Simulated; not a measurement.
# Mo_Na (+5) in a 56-atom cell of Na2MoO4 (Fd-3m), part 2 of 2

Aim: the structure, spin and electronic states of Mo_Na in Na2MoO4 (Fd-3m) with charge +5. The model is a cell of 56 host atoms with 1 Na taken out and 1 Mo put in.

Plane-wave PAW DFT, PBEsol; relaxation and single points of a defect supercell at fixed charge in a uniform background.

So far: Set-up; Relaxation, PBEsol.

### 3. Single point

Level of this step: plane-wave PAW DFT, PBEsol; single point of a charged defect supercell on the structure relaxed with PBEsol.

The relaxed structure is kept and the sampling changed to a 2×2×2 shifted mesh. This run also reports how far each state near the gap is spread, and the spin density at the nuclei.

The sampling is now a 2×2×2 shifted mesh.

File qp5_M2.point/input.yaml:

```yaml
crystal:
  checkpoint: "../qp5_M2.relax.run"
  host: checkpoint
total_charge: 5
basis:
  ecutwfc: 420
  xc_grid: 2
hamiltonian:
  xc: pbesol
kpoints:
  mp_grid: { grid: [2, 2, 2], shift: [0.5, 0.5, 0.5] }
magnetization:
  spin_polarized: true
  initial_magnetization: 2
  spin_locking: { lock_magnetization: hard }
scf:
  occupations: { method: fermi_dirac, width: 0.01 }
  max_iter: 80
output:
  forces: true
  eigenvalues: true
  charged_corrections:
    epsilon: 2.94
    static_epsilon: 6.43
    defect_position: [0.375, 0.625, 0.875]
  eigenstates: { localisation: true }
  populations: true
  efg: {}
checkpoint:
  read: "../qp5_M2.relax.run"
  write: "../qp5_M2.point.run"
  compress: false
  write_wavefunctions: false
  write_every: 100000
```

Started as:

```
dft run input.yaml --threads 4 --pin off --max-ram 7536MiB --backend cpu --events-out ev --progress --plain --runs-dir out
```

Numbers of over 12 decimals in the logs are rounded to 6 here.

What it wrote:

```text
[...]
crystal.checkpoint: the structure is that of <dir>, a `relax` run, at its step 9: its result, under pbesol at a charge of 5 e; 56 atoms read, 0 with a starting moment; crystal.structure_sha256 for this input is
Mo: output.efg is read without spin–orbit coupling, which moves field gradients at and beside such atoms by some per cent and up to a factor of two; PAW files take it under magnetization.noncollinear and magnetization.spin_orbit
[...]
Crystal: 56 atoms, lattice volume = 750.032 Å³
Basis set: ecut = 420 eV, 14771 PW (Γ), exchange–correlation on 128×128×128 points (8 copies of the dense FFT grid, shifted against one another)
Bands: 281, of which v1, the nominal top of the filled ones, is band 224 counted from 1 (223 counted from 0)
Symmetry: 1 space group operations
[...]
k-points: 4 of 8 (time reversal used)
[...]
Stability of the state it starts from, as read at its close in the collinear treatment: not read negative (Ritz values of 1 − χ₀K, real part plus size of imaginary part, from 0.88 to 1.0, by its mixing steps under no symmetry); [...]
Starting moments: Σ|m| = 2 μB on 56 of 56 sites; this step starts from the density that it was given
[...]
iter 1 solved again at ethr=4.41e-6 eV; its pass at ethr=3.10e-3 eV (dr2=1.98e-2 eV) is discarded
SCF iter   1: F=—  HF=-84227.107171 eV  |F-HF|=—  |Δ(HF+E_count)|=         —  Δρ=1.84e-3 (↑4.96e-5 ↓1.84e-3)  dr2=1.83e-2  dr2_m=5.83e-3  M=2.000 μB ∫|m|=2.260 μB  β_m=0.30  ethr=4.41e-6  ⟨swp⟩=4.8  Hψ=13108  notcnv=0
[...]
spin=Collinear: Kerker preconditioning applied to the charge; magnetization (m = ρ↑ − ρ↓) channel mixes plain (no charge-response kernel on spin).
SCF iter   2: F=—  HF=-84227.107166 eV  |F-HF|=—  |Δ(HF+E_count)|=   4.81e-6  Δρ=1.38e-3 (↑2.36e-4 ↓1.38e-3)  dr2=1.38e-2  dr2_m=3.12e-3  M=2.000 μB ∫|m|=2.258 μB  β_m=0.32  ethr=4.08e-6  ⟨swp⟩=2.0  Hψ=2906  notcnv=0
[...]
SCF iter  24: F=-84227.108776 eV  HF=-84227.108776 eV  |F-HF|=2.95e-9  |Δ(HF+E_count)|=   1.50e-9  Δρ=7.48e-7 (↑1.88e-7 ↓7.48e-7)  dr2=4.68e-9  dr2_m=1.08e-9  M=2.000 μB ∫|m|=2.254 μB  ethr=2.61e-12  ⟨swp⟩=2.0  Hψ=3981  notcnv=0
SCF 1 converged in 24 iterations: F = -84227.108776 eV  dr2 = 4.68e-9
[...]
SCF converged after 24 iterations
[...]
Magnetization: 2.0000 μB (225.0000 up, 223.0000 down)
Absolute magnetization: 2.2605 μB (∫|ρ↑−ρ↓|, with the PAW one-centre terms)
[...]
Per-site moments (μB) at R_I (Å): [(0.000258729, 0.973083), (0.000218653, 0.955539), (0.000327227, 0.975662), [... 53 left out ...]
Free energy (F): -84227.108776 eV
[...]
Internal energy: -84227.095420 eV  (E = F + TS)
E sigma→0 (E₀):  -84227.102098 eV
Entropy (-TS):   -0.013356 eV (-0.238 meV/atom)
Fermi energy:    5.421151 (↑ 6.548664, ↓ 4.444994) eV
[...]
--- Forces (eV/Å), atoms counted from 1 ---
  atom   1  Na    -0.00150017     0.00189126    -0.00330920
  atom   2  Na     0.00182827     0.00600013    -0.00674923
  [... 1 atom left out ...]
  atom   4  Na    -0.00247119    -0.00635798     0.00377939
  [... 4 atoms left out ...]
  atom   9  Na     0.01042915     0.00007450     0.00666211
  atom  10  Na    -0.00788722     0.00139526    -0.00758415
  [... 3 atoms left out ...]
  atom  14  Mo    -0.00983630     0.01013324     0.01041678
  [... 10 atoms left out ...]
  atom  25  O      0.00060667     0.00444200    -0.00297024
  [... 4 atoms left out ...]
  atom  30  O     -0.00604419     0.00545744     0.01444250
  [... 3 atoms left out ...]
  atom  34  O     -0.01467849    -0.00849164     0.00046501
  [... 9 atoms left out ...]
  atom  44  O      0.02209958     0.00807363    -0.00374315
  [... 5 atoms left out ...]
  atom  50  O      0.00015910    -0.01468810     0.00173530
  [... 3 atoms left out ...]
  atom  54  O      0.00959150    -0.01063146    -0.02704598
  [... 2 atoms left out ...]
  max |Σ_I F_I| component: 3.66e-5 eV/Å
--- PAW observables at the nuclei: V_zz in 10²¹ V/m², potentials from the cell's mean, atoms counted from 1 ---
  [... 6 lines on atoms farther from the defect left out ...]
  atom   4  Na V_zz =    +0.726982   η = 0.7915   by run symmetry: allowed
            electrostatic potential = -979.318432 V   contact ρ = 5875.782763 e/Å³   contact ρ_s (e/Å³): all electrons +0.004755, valence +0.004728
  [... 8 lines on atoms farther from the defect left out ...]
  atom   9  Na V_zz =    +0.723162   η = 0.7486   by run symmetry: allowed
[...]
atom  10  Na V_zz =    +0.728885   η = 0.7707   by run symmetry: allowed
[...]
atom  14  Mo V_zz =    -6.718298   η = 0.0724   by run symmetry: allowed
[...]
atom  25  O  V_zz =    +4.453801   η = 0.1086   by run symmetry: allowed
[...]
atom  30  O  V_zz =    +4.495286   η = 0.1179   by run symmetry: allowed
[...]
atom  34  O  V_zz =    +4.435626   η = 0.1059   by run symmetry: allowed
[...]
atom  44  O  V_zz =    +4.428433   η = 0.1066   by run symmetry: allowed
[...]
atom  50  O  V_zz =    +4.456201   η = 0.1033   by run symmetry: allowed
[...]
atom  54  O  V_zz =    +4.495027   η = 0.1162   by run symmetry: allowed
[...]
--- Charged-cell corrections in eV (Makov–Payne, q = +5.000 e, ε = 2.940 of the electrons, 6.430 with the ions) ---
[...]
E_corr1          = +19.118751  (monopole, q²α_M/2εL)
  F Makov-Payne    = n/a  (the rows are of the electrons' constant alone; dft place-levels tells what screens the charge)
[...]
--- Band table (eV; the first three rows and the last of 8) ---
[...]
[... further k-points left out ...]
--- Löwdin populations: 56 sites ---
  site symbol       q [e]    m [muB]
     0     Na      8.2379    -0.0008
     1     Na      8.2331     0.0007
  [... 1 atom left out ...]
     3     Na      8.2329     0.0007
  [... 4 atoms left out ...]
     8     Na      8.2332     0.0007
     9     Na      8.2331     0.0007
  [... 3 atoms left out ...]
    13     Mo     12.4189     0.7686
  [... 10 atoms left out ...]
    24      O      6.6500     0.0139
  [... 4 atoms left out ...]
    29      O      6.6500     0.0142
  [... 3 atoms left out ...]
    33      O      6.6495     0.0132
  [... 9 atoms left out ...]
    43      O      6.6491     0.0132
  [... 5 atoms left out ...]
    49      O      6.6505     0.0137
  [... 3 atoms left out ...]
    53      O      6.6503     0.0141
  [... 2 atoms left out ...]
  spilling = 0.004298 (of n_electrons = 448.000000)
```

Wall time 3 min (4 threads of Arm Neoverse V2, shared host); peak memory 4.2 GiB; 11 min of CPU time.

Under PBEsol at a 2×2×2 shifted mesh the largest force component on this structure is 0.10 eV/Å.

States next to the filling edge at the first k-point, on the run's own zero (eigenstates.tsv). The participation number counts the atoms that a state is spread over, of 56; bands count from 0.

```tsv
spin	band	energy (eV)	occupation	participation	largest share on	share
down	217	4.316	1.00	16.4	O43	0.12
down	218	4.362	1.00	24.1	O53	0.06
down	219	4.371	1.00	18.9	O52	0.11
down	220	4.385	1.00	13.3	O27	0.14
down	221	4.424	0.89	16.7	O33	0.11
down	222	4.430	0.82	15.4	O27	0.14
down	223	4.457	0.23	10.8	O43	0.15
down	224	6.967	0.00	3.5	Mo14	0.52
down	225	6.980	0.00	3.5	Mo14	0.52
down	226	7.338	0.00	3.2	Mo14	0.55
down	227	8.522	0.00	12.9	Mo19	0.15
up	219	4.266	1.00	25.1	O27	0.07
up	220	4.275	1.00	23.1	O51	0.08
up	221	4.337	1.00	19.8	O41	0.07
up	222	4.345	1.00	21.7	O27	0.08
up	223	4.356	1.00	19.9	O45	0.10
up	224	6.392	1.00	3.1	Mo14	0.56
up	225	6.708	0.00	3.4	Mo14	0.53
up	226	6.722	0.00	3.4	Mo14	0.53
up	227	8.468	0.00	12.9	Mo19	0.15
up	228	8.473	0.00	12.7	Mo20	0.13
up	229	8.712	0.00	16.4	Mo20	0.11
```

Löwdin populations of the atoms near the centre, and their excess over far atoms of the same element, which can also hold differences between inequivalent host sites (the log counts sites from 0):

```tsv
atom	distance from the centre (Å)	electrons	excess
Mo14	0.01	12.419	0.088
O44	1.98	6.649	0.052
O50	1.98	6.651	0.054
O54	1.98	6.650	0.054
O34	1.98	6.650	0.053
O25	1.99	6.650	0.053
O30	1.99	6.650	0.053
Na4	3.32	8.233	-0.001
```

The largest moments in the atoms' spheres: Mo14 0.48, O43 0.13, O52 0.12, O31 0.09, O55 0.09, O33 0.09 μB.

Isotropic hyperfine couplings from the contact spin densities (Fermi contact term with core polarisation, no dipolar part), the largest:

```tsv
atom	isotope	distance from the centre (Å)	contact spin density (e/Å³)	A (MHz)
Mo14	95Mo	0.01	-1.15	25.0
Mo23	95Mo	5.90	-0.215	4.7
Mo17	95Mo	5.91	-0.215	4.7
Mo20	95Mo	3.61	0.146	-3.2
Mo22	95Mo	3.59	0.144	-3.1
Mo21	95Mo	3.61	0.139	-3.0
Mo19	95Mo	3.59	0.136	-2.9
Mo18	95Mo	3.60	0.133	-2.9
Mo24	95Mo	3.60	0.131	-2.8
O43	17O	6.71	0.0364	-1.6
```

### 4. Outcome

```json
{
  "charge": "+5",
  "total moment": "2.00 μB, locked in the input",
  "energy over the lowest state of this charge, uncorrected": "1.65 eV",
  "energy gained in the first finished relaxation of this state as set up": "8.17 eV, from the randomly displaced start",
  "largest displacement from the ideal sites": "0.41 Å",
  "neighbours of Mo14": "O 1.98, O 1.98, O 1.98, O 1.99, O 1.99, O 1.99 Å",
  "move of Mo14 off its site": "0.00 Å",
  "states at the filling edge": "filled in part",
  "largest moment in an atom's sphere": "0.48 μB on Mo14"
}
```

At charge +5 the cell relaxes by 8.17 eV from its start (a figure that depends in part on that start) in its first finished relaxation; after the last one (PBEsol) atoms stand up to 0.41 Å from the ideal sites. Another run of this charge, with another spin or start, lies 1.65 eV lower under PBEsol at a 2×2×2 shifted mesh, so this is not the ground state. The energy fell by 8.169 eV from the randomly displaced start; against the sites as typed, O34 ends farthest off, by 0.41 Å, once the mean shift is taken out. Under PBEsol at a 2×2×2 shifted mesh, some levels at the filling edge are filled in part, under a smearing of 0.01 eV. What this leaves open: PBEsol makes the gap too small and tends to spread out bound carriers.

[Logs are printed without paths, hosts, clocks, repeated set-up lines and the standing remarks that a program may print on its own settings, such as how far it seeks lower states.]

[Hosts, paths, dates, database ids (printed as entryN), source tags and the programs' standing remarks are cut or masked in the printed files.]

[A defect's name tells the site on which it was built; relaxed atoms can leave that site.]

[For some hosts the program warned that the k-mesh of the response run may be too coarse for force constants and the static dielectric constant; such warnings are not shown here.]
